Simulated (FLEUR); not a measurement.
## E(M) of V3Au

Wanted: E(M) for V3Au, with its minima.

Calculated with FLEUR MaX-R8.1; PBEsol; all-electron FLAPW, Dirac cores, scalar-relativistic bands.

### 1. Set-up

The structure is cubic, space group Pm-3m (No. 221). Conventional cell: a = 3.964 Å, b = 3.964 Å, c = 3.964 Å, α = 90.00°, β = 90.00°, γ = 90.00°. Nearest to V lie 4 Au at 2.80 Å and 8 V at 2.80 Å. Au has 12 V at 2.80 Å nearest. Farther neighbours are not listed.

### 2. The free run

The free run tells which range of moments is worth scanning.

inpgen writes inp.xml from crystal.txt; cutoffs, mixing, functional, smearing and local orbitals are then set in the file. The k list default-1 (kpts.xml, not shown) is a Γ-centred 8×8×8 mesh; where the ranks do not divide the number of points, some are split in two of half the weight.

inp.xml

```
<?xml version="1.0" encoding="UTF-8" standalone="no"?>
<fleurInput fleurInputVersion="0.39">
   <comment>
      V3Au
   </comment>
   <calculationSetup>
      <cutoffs Kmax="3.6" Gmax="10.8" GmaxXC="10.8" numbands="0"/>
      <scfLoop itmax="90" minDistance="0.00002" maxIterBroyd="15" imix="Anderson" alpha="0.05" precondParam="0.0" spinf="2.0" sdNocoIR="T"/>
      <coreElectrons ctail="T" frcor="F" kcrel="0" coretail_lmax="0"/>
      <xcFunctional name="PBEs" relativisticCorrections="F"/>
      <magnetism jspins="2"/>
      <soc l_soc="F" theta="0.0" phi="0.0" spav="F"/>
      <expertModes spex="0" secvar="F"/>
      <geometryOptimization l_f="F" forcealpha="1.0" forcemix="BFGS" epsdisp="0.00001" epsforce="0.00001"/>
      <ldaU l_linMix="F" mixParam="0.05" spinf="1.0"/>
   </calculationSetup>
   <cell>
      <bzIntegration valenceElectrons="56.0" mode="hist" fermiSmearingEnergy="0.00110248">
         <kPointListSelection listName="default-1"/>
         <xi:include xmlns:xi="http://www.w3.org/2001/XInclude" href="kpts.xml"> </xi:include>
      </bzIntegration>
      <xi:include xmlns:xi="http://www.w3.org/2001/XInclude" href="sym.xml"> </xi:include>
      <bulkLattice scale="1.0">
         <bravaisMatrix>
            <row-1>    7.4908743579143993     0.0000000000000000     0.0000000000000000</row-1>
            <row-2>    0.0000000000000000     7.4908743579143993     0.0000000000000000</row-2>
            <row-3>    0.0000000000000000     0.0000000000000000     7.4908743579143993</row-3>
         </bravaisMatrix>
      </bulkLattice>
   </cell>
   <atomSpecies>
      <species name="Vanadium (1.501" element="V" atomicNumber="23">
         <mtSphere radius="2.58" gridPoints="853" logIncrement="0.014"/>
         <atomicCutoffs lmax="10" lnonsphr="8"/>
         <electronConfig flipSpins="F">
            <coreConfig>(1s1/2) (2s1/2) (2p1/2) (2p3/2)</coreConfig>
            <valenceConfig>(3s1/2) (3p1/2) (3p3/2) (4s1/2) (3d3/2) (3d5/2)</valenceConfig>
            <stateOccupation state="(3d3/2)" spinUp="0.6" spinDown="0.6"/>
            <stateOccupation state="(3d5/2)" spinUp="1.6505" spinDown="0.1495"/>
         </electronConfig>
         <energyParameters s="4" p="4" d="3" f="4"/>
         <lo type="SCLO" l="0" n="3" eDeriv="0"/>
         <lo type="SCLO" l="1" n="3" eDeriv="0"/>
      </species>
      <species name="Gold (Au)" element="Au" atomicNumber="79">
         <mtSphere radius="2.58" gridPoints="853" logIncrement="0.016"/>
         <atomicCutoffs lmax="10" lnonsphr="8"/>
         <electronConfig flipSpins="F">
            <coreConfig>(1s1/2) (2s1/2) (2p1/2) (2p3/2) (3s1/2) (3p1/2) (3p3/2) (4s1/2) (3d3/2) (3d5/2) (4p1/2) (4p3/2) (5s1/2) (4d3/2) (4d5/2) (4f5/2) (4f7/2)</coreConfig>
            <valenceConfig>(5p1/2) (5p3/2) (6s1/2) (5d3/2) (5d5/2)</valenceConfig>
            <stateOccupation state="(6s1/2)" spinUp="0.500000" spinDown="0.500000"/>
         </electronConfig>
         <energyParameters s="6" p="6" d="5" f="5"/>
         <lo type="SCLO" l="1" n="5" eDeriv="0"/>
      </species>
   </atomSpecies>
   <atomGroups>
      <atomGroup species="Vanadium (1.501">
         <relPos label="                   1">.0000000000 1.000/2.000 1.000/2.000</relPos>
         <relPos label="                   2">1.000/2.000 .0000000000 1.000/2.000</relPos>
         <relPos label="                   3">1.000/2.000 1.000/2.000 .0000000000</relPos>
         <force calculate="T" relaxXYZ="TTT"/>
      </atomGroup>
      <atomGroup species="Gold (Au)">
         <relPos label="                   4">.0000000000 .0000000000 .0000000000</relPos>
         <force calculate="T" relaxXYZ="TTT"/>
      </atomGroup>
   </atomGroups>
   <output dos="F" band="F" slice="F">
      <bandDOS minEnergy="-.5*Htr" maxEnergy="0.5*Htr" sigma="0.015" storeEVData="T"/>
      <plotting iplot="0" polar="F">
         <plot TwoD="T" vec1="  1.0  0.0  0.0" vec2="  0.0  1.0  0.0" vec3="  0.0  0.0  1.0" zero="  0.0  0.0  0.0" file="plot"/>
      </plotting>
      <moessbauerParams electricFieldGradient="F" isomerShift="F" coreHyperfine="F" valenceHyperfine="F"/>
   </output>
</fleurInput>
```

crystal.txt

```
V3Au
&input film=F cartesian=F /
3.96400000000  0.00000000000  0.00000000000
0.00000000000  3.96400000000  0.00000000000
0.00000000000  0.00000000000  3.96400000000
1.8897261246
1.0 1.0 1.0

4
23 0.00000000000  0.50000000000  0.50000000000 : 1.501
23 0.50000000000  0.00000000000  0.50000000000 : 1.501
23 0.50000000000  0.50000000000  0.00000000000 : 1.501
79 0.00000000000  0.00000000000  0.00000000000

&kpt div1=8 div2=8 div3=8 gamma=T /
```

The run is started by

```sh
OMP_NUM_THREADS=1 inpgen -f crystal.txt > inpgen.log  # inp.xml is then edited as shown
OMP_NUM_THREADS=1 mpirun -n 4 fleur_MPI > fleur.log
```

Output:

```text
Welcome to FLEUR        (www.flapw.de)
      MaX-Release 8.1          (www.max-centre.eu)

 ========== k-point set info ==========
 Selected k-point list: default-1
 k-point list type: mesh
 0 x 0 x 0
 Number of k points: 36

 ------------Calculation Setup---------------------------
 Number of MPI-tasks      :            4
 Number of PE/node        :            4
 Number of OMP-threads    :            1
 k-points in parallel     :            4
 pe's per k-point         :            1
 No of k-point loops      :            9
 Eigenvalue solver        :       lapack
 Number of basis functions:          366
 Approximate size of matrices (H+S) per k-point:         0.002 GB
 --------------------------------------------------------
 Iteration:     1   Distance:      24.84524138 me/bohr^3
 Iteration:     2   Distance:      17.83919637 me/bohr^3
 Iteration:     3   Distance:      10.48416899 me/bohr^3
 Iteration:     4   Distance:       8.29061200 me/bohr^3
 Iteration:     5   Distance:       6.97628209 me/bohr^3
 Iteration:     6   Distance:       7.03608621 me/bohr^3
 Iteration:     7   Distance:       2.66347218 me/bohr^3
 Iteration:     8   Distance:       3.19308193 me/bohr^3
 Iteration:     9   Distance:       2.24150596 me/bohr^3
 Iteration:    10   Distance:       1.29415556 me/bohr^3
[... 17 iterations left out ...]
 Iteration:    28   Distance:       0.00153184 me/bohr^3
 Iteration:    29   Distance:       0.00078106 me/bohr^3
 Iteration:    30   Distance:       0.00076945 me/bohr^3
 Iteration:    31   Distance:       0.00068577 me/bohr^3
 Iteration:    32   Distance:       0.00027984 me/bohr^3
 Iteration:    33   Distance:       0.00014632 me/bohr^3
 Iteration:    34   Distance:       0.00006745 me/bohr^3
 Iteration:    35   Distance:       0.00003289 me/bohr^3
 Iteration:    36   Distance:       0.00002444 me/bohr^3
 Iteration:    37   Distance:       0.00000734 me/bohr^3

 ********************************************************************
 Run finished successfully
 Stop message:
   all done
 ********************************************************************

--- out.xml (last complete iteration) ---
<iteration numberForCurrentRun="   37" overallNumber="   37">
         [... left out ...]
         <bandgap value="0.0020967044" units="eV"/>
         <sumValenceSingleParticleEnergies value="-35.4727105193" units="Htr"/>
         <FermiEnergy value="0.3454321401" units="Htr"/>
         <valenceDensity>
            <mtCharges spin="1">
               <mtCharge atomType="1" total="6.2060473" s="1.1973149" p="3.1985265" d="1.7857542" f="0.0182045"/>
               <mtCharge atomType="2" total="7.9511012" s="0.3643060" p="3.2957338" d="4.2683518" f="0.0182476"/>
            </mtCharges>
            <mtCharges spin="2">
               <mtCharge atomType="1" total="5.7694909" s="1.1943713" p="3.1849630" d="1.3686091" f="0.0161421"/>
               <mtCharge atomType="2" total="7.9254785" s="0.3707458" p="3.3005999" d="4.2358224" f="0.0152976"/>
            </mtCharges>
            <spinDependentCharge spin="1" total="28.7171970" interstitial="2.1479540" mtSpheres="26.5692430"/>
            <spinDependentCharge spin="2" total="27.2828030" interstitial="2.0488518" mtSpheres="25.2339512"/>
            <totalCharge value="56.0000000000"/>
         </valenceDensity>
         [... left out ...]
         <allElectronCharges>
            <spinDependentCharge spin="1" total="74.7171970" interstitial="2.1481481" mtSpheres="72.5690489"/>
            <spinDependentCharge spin="2" total="73.2828030" interstitial="2.0490462" mtSpheres="71.2337568"/>
            <totalCharge value="147.9999999838"/>
         </allElectronCharges>
         <magneticMomentsInMTSpheres units="muBohr">
            <globalMagMoment atomType="1" vec="0.00000   0.00000   0.43656"/>
            <localMagMoment atomType="1" vec="0.00000   0.00000   0.43656"/>
            <globalMagMoment atomType="2" vec="0.00000   0.00000   0.02562"/>
            <localMagMoment atomType="2" vec="0.00000   0.00000   0.02562"/>
         </magneticMomentsInMTSpheres>
         <moessbauerParams unitsHFF="kG" unitsIS="e/bohr^3" unitsEFG="Htr/bohr^2">
         </moessbauerParams>
         <totalEnergy value="   -21887.6237984230" units="Htr">
            <sumOfEigenvalues value="   -13369.1478980227">
               <coreElectrons value="-13333.6751875034"/>
               <valenceElectrons value="-35.4727105193"/>
            </sumOfEigenvalues>
            <densityCoulombPotentialIntegral value="-37474.9075831486"/>
            <densityEffectivePotentialIntegral value="-38123.5008051143"/>
            <chargeDenXCDenIntegral value="-493.2558993335"/>
            <FockExchangeEnergyValence value="0.0000000000"/>
            <FockExchangeEnergyCore value="0.0000000000"/>
            <atomTypeDependentContributions atomType="1">
               <electronNucleiInteractionDifferentMTs value="3381.9325116305"/>
               <MadelungTerm value="-25.7846892915"/>
            </atomTypeDependentContributions>
            <atomTypeDependentContributions atomType="2">
               <electronNucleiInteractionDifferentMTs value="23972.4021372493"/>
               <MadelungTerm value="-31.1476764354"/>
            </atomTypeDependentContributions>
            <tkbTimesEntropy value="0.0006444612"/>
            <freeEnergy value="-21887.6244428842"/>
            <extrapolationTo0K value="-21887.6241206536"/>
         </totalEnergy>
         <densityConvergence units="me/bohr^3">
            <chargeDensity spin="1" distance="0.0000023309"/>
            <chargeDensity spin="2" distance="0.0000061916"/>
            <overallChargeDensity distance="0.0000073415"/>
            <spinDensity distance="0.0000058000"/>
         </densityConvergence>
      </iteration>
```

Wall time 45 s (4 MPI ranks of Intel Xeon 6975P-C (Granite Rapids), shared host); peak memory 0.29 GiB; 3 min of CPU time.

Spin moment in the muffin-tin sphere by atom:

```tsv
atom	spin moment in the muffin-tin sphere (μB)
V1	0.437
V2	0.437
V3	0.437
Au4	0.026
```

Numbers from this step:

```
free energy                                                       : -595592.6027 eV
program's band gap on this mesh (in a metal only a level spacing) : 0.002097 eV
magnetization                                                     : 1.434 μB
final state                                                       : ferromagnetic
```

After 37 cycles the largest moment stands at 0.437 μB.

### 3. No spin polarisation

inp.xml: that of step 2 with these lines changed.

```diff
@@ -10,3 +10,3 @@
       <xcFunctional name="PBEs" relativisticCorrections="F"/>
-      <magnetism jspins="2"/>
+      <magnetism jspins="1"/>
       <soc l_soc="F" theta="0.0" phi="0.0" spav="F"/>
@@ -31,3 +31,3 @@
    <atomSpecies>
-      <species name="Vanadium (1.501" element="V" atomicNumber="23">
+      <species name="Vanadium (V)" element="V" atomicNumber="23">
          <mtSphere radius="2.58" gridPoints="853" logIncrement="0.014"/>
@@ -37,4 +37,4 @@
             <valenceConfig>(3s1/2) (3p1/2) (3p3/2) (4s1/2) (3d3/2) (3d5/2)</valenceConfig>
-            <stateOccupation state="(3d3/2)" spinUp="0.6" spinDown="0.6"/>
-            <stateOccupation state="(3d5/2)" spinUp="1.6505" spinDown="0.1495"/>
+            <stateOccupation state="(3d3/2)" spinUp="0.600000" spinDown="0.600000"/>
+            <stateOccupation state="(3d5/2)" spinUp="0.900000" spinDown="0.900000"/>
          </electronConfig>
@@ -57,3 +57,3 @@
    <atomGroups>
-      <atomGroup species="Vanadium (1.501">
+      <atomGroup species="Vanadium (V)">
          <relPos label="                   1">.0000000000 1.000/2.000 1.000/2.000</relPos>
```

crystal.txt

```
V3Au
&input film=F cartesian=F /
3.96400000000  0.00000000000  0.00000000000
0.00000000000  3.96400000000  0.00000000000
0.00000000000  0.00000000000  3.96400000000
1.8897261246
1.0 1.0 1.0

4
23 0.00000000000  0.50000000000  0.50000000000
23 0.50000000000  0.00000000000  0.50000000000
23 0.50000000000  0.50000000000  0.00000000000
79 0.00000000000  0.00000000000  0.00000000000

&kpt div1=8 div2=8 div3=8 gamma=T /
```

Output:

```text
[banner, memory and clock lines left out]
Welcome to FLEUR        (www.flapw.de)
      MaX-Release 8.1          (www.max-centre.eu)

 ========== k-point set info ==========
 Selected k-point list: default-1
 k-point list type: mesh
 0 x 0 x 0
 Number of k points: 36

 [... set-up left out ...]
 Iteration:     1   Distance:      26.64563922 me/bohr^3
 Iteration:     2   Distance:      18.84402969 me/bohr^3
 Iteration:     3   Distance:      10.63399743 me/bohr^3
 Iteration:     4   Distance:       7.32208961 me/bohr^3
 Iteration:     5   Distance:       4.24348257 me/bohr^3
 Iteration:     6   Distance:       4.46230610 me/bohr^3
 Iteration:     7   Distance:       2.45486511 me/bohr^3
 Iteration:     8   Distance:       2.03793442 me/bohr^3
[... lines left out ...]
 Iteration:    15   Distance:       0.00033531 me/bohr^3
 Iteration:    16   Distance:       0.00029316 me/bohr^3
 Iteration:    17   Distance:       0.00015765 me/bohr^3
 Iteration:    18   Distance:       0.00008148 me/bohr^3
 Iteration:    19   Distance:       0.00002358 me/bohr^3
 Iteration:    20   Distance:       0.00000596 me/bohr^3

 ********************************************************************
 Run finished successfully
 Stop message:
   all done
 ********************************************************************

--- out.xml (last complete iteration) ---
<iteration numberForCurrentRun="   20" overallNumber="   20">
         [... left out ...]
         <bandgap value="0.0043485549" units="eV"/>
         <sumValenceSingleParticleEnergies value="-35.4862958646" units="Htr"/>
         <FermiEnergy value="0.3438210408" units="Htr"/>
         [... left out ...]
         <totalEnergy value="   -21887.6227912454" units="Htr">
            <sumOfEigenvalues value="   -13369.2028437756">
               <coreElectrons value="-13333.7165479110"/>
               <valenceElectrons value="-35.4862958646"/>
            </sumOfEigenvalues>
         [... left out ...]
            <freeEnergy value="-21887.6238113315"/>
            <extrapolationTo0K value="-21887.6233012885"/>
         </totalEnergy>
         <densityConvergence units="me/bohr^3">
            <chargeDensity spin="1" distance="0.0000059580"/>
         </densityConvergence>
      </iteration>
```

The job ended after 15 s (4 MPI ranks; peak memory 0.21 GiB; 58 s of CPU time).

Read from the output:

- free energy: -595592.5855 eV
- program's band gap on this mesh (in a metal only a level spacing): 0.004349 eV
- final state: non-magnetic (no spin polarisation)

Its energy lies +17.2 meV a cell from the free run's.

### 4. Moment fixed at 1.617 μB

Two Fermi energies hold the total moment; the run starts from the free run's density.

inp.xml: that of step 3 with these lines changed.

```diff
@@ -10,3 +10,3 @@
       <xcFunctional name="PBEs" relativisticCorrections="F"/>
-      <magnetism jspins="1"/>
+      <magnetism jspins="2" fixed_moment="1.617"/>
       <soc l_soc="F" theta="0.0" phi="0.0" spav="F"/>
@@ -31,3 +31,3 @@
    <atomSpecies>
-      <species name="Vanadium (V)" element="V" atomicNumber="23">
+      <species name="Vanadium (1.501" element="V" atomicNumber="23">
          <mtSphere radius="2.58" gridPoints="853" logIncrement="0.014"/>
@@ -37,4 +37,4 @@
             <valenceConfig>(3s1/2) (3p1/2) (3p3/2) (4s1/2) (3d3/2) (3d5/2)</valenceConfig>
-            <stateOccupation state="(3d3/2)" spinUp="0.600000" spinDown="0.600000"/>
-            <stateOccupation state="(3d5/2)" spinUp="0.900000" spinDown="0.900000"/>
+            <stateOccupation state="(3d3/2)" spinUp="0.6" spinDown="0.6"/>
+            <stateOccupation state="(3d5/2)" spinUp="1.6505" spinDown="0.1495"/>
          </electronConfig>
@@ -57,3 +57,3 @@
    <atomGroups>
-      <atomGroup species="Vanadium (V)">
+      <atomGroup species="Vanadium (1.501">
          <relPos label="                   1">.0000000000 1.000/2.000 1.000/2.000</relPos>
```

The run is started by

```sh
OMP_NUM_THREADS=1 mpirun -n 4 fleur_MPI > fleur.log
```

Output:

```text
[banner, memory and clock lines left out]
Welcome to FLEUR        (www.flapw.de)
      MaX-Release 8.1          (www.max-centre.eu)

 ========== k-point set info ==========
 Selected k-point list: default-1
 k-point list type: mesh
 0 x 0 x 0
 Number of k points: 36

 [... set-up left out ...]
 Iteration:     1   Distance:       0.91869273 me/bohr^3
 Iteration:     2   Distance:       0.87623591 me/bohr^3
 Iteration:     3   Distance:       0.10540769 me/bohr^3
 Iteration:     4   Distance:       0.06622249 me/bohr^3
 Iteration:     5   Distance:       0.03700013 me/bohr^3
 Iteration:     6   Distance:       0.04432038 me/bohr^3
 Iteration:     7   Distance:       0.01172457 me/bohr^3
 Iteration:     8   Distance:       0.00462010 me/bohr^3
 Iteration:     9   Distance:       0.00186125 me/bohr^3
 Iteration:    10   Distance:       0.00059186 me/bohr^3
 Iteration:    11   Distance:       0.00035936 me/bohr^3
 Iteration:    12   Distance:       0.00018118 me/bohr^3
 Iteration:    13   Distance:       0.00003094 me/bohr^3
 Iteration:    14   Distance:       0.00005592 me/bohr^3
 Iteration:    15   Distance:       0.00001353 me/bohr^3

 ********************************************************************
 Run finished successfully
 Stop message:
   all done
 ********************************************************************

--- out.xml (last complete iteration) ---
<iteration numberForCurrentRun="   15" overallNumber="   52">
         [... left out ...]
         <bandgap value="0.0088600998" units="eV"/>
         <sumValenceSingleParticleEnergies value="-17.6033981128" units="Htr"/>
         <bandgap value="0.0066048858" units="eV"/>
         <sumValenceSingleParticleEnergies value="-35.4689527004" units="Htr"/>
         <FermiEnergy value="0.3452755249" units="Htr"/>
         <FixedTotalMoment fermiEnergyUp="0.3460164567" fermiEnergyDown="0.3452755249" units="Htr"/>
         [... left out ...]
         <magneticMomentsInMTSpheres units="muBohr">
            <globalMagMoment atomType="1" vec="0.00000   0.00000   0.49063"/>
            <globalMagMoment atomType="2" vec="0.00000   0.00000   0.03200"/>
         </magneticMomentsInMTSpheres>
         [... left out ...]
         <totalEnergy value="   -21887.6238782103" units="Htr">
            <sumOfEigenvalues value="   -13369.1368147149">
               <coreElectrons value="-13333.6678620145"/>
               <valenceElectrons value="-35.4689527004"/>
            </sumOfEigenvalues>
         [... left out ...]
            <freeEnergy value="-21887.6244111178"/>
            <extrapolationTo0K value="-21887.6241446640"/>
         </totalEnergy>
         <densityConvergence units="me/bohr^3">
            <chargeDensity spin="1" distance="0.0000103597"/>
            <chargeDensity spin="2" distance="0.0000056796"/>
            <overallChargeDensity distance="0.0000135258"/>
            <spinDensity distance="0.0000098089"/>
         </densityConvergence>
      </iteration>
```

The job ended after 19 s (4 MPI ranks; peak memory 0.29 GiB; 76 s of CPU time).

Numbers from this step:

| Quantity | Value |
| --- | --- |
| magnetization | 1.617 μB |

Its energy lies +0.9 meV a cell from the free run's.

[end of part 1 of 2]

[Logs and program files are shortened in this print: banners, set-up blocks, solver, clock and traceback lines can be left out without a mark of their own.]

[Logs are printed without paths, hosts, clocks, repeated set-up lines and the standing remarks that a program may print on its own settings, such as how far it seeks lower states.]

[Hosts, paths, dates, database ids (printed as entryN), source tags and the programs' standing remarks are cut or masked in the printed files.]

[Where a cell is said to come from a database of computed structures, the database is the Materials Project.]
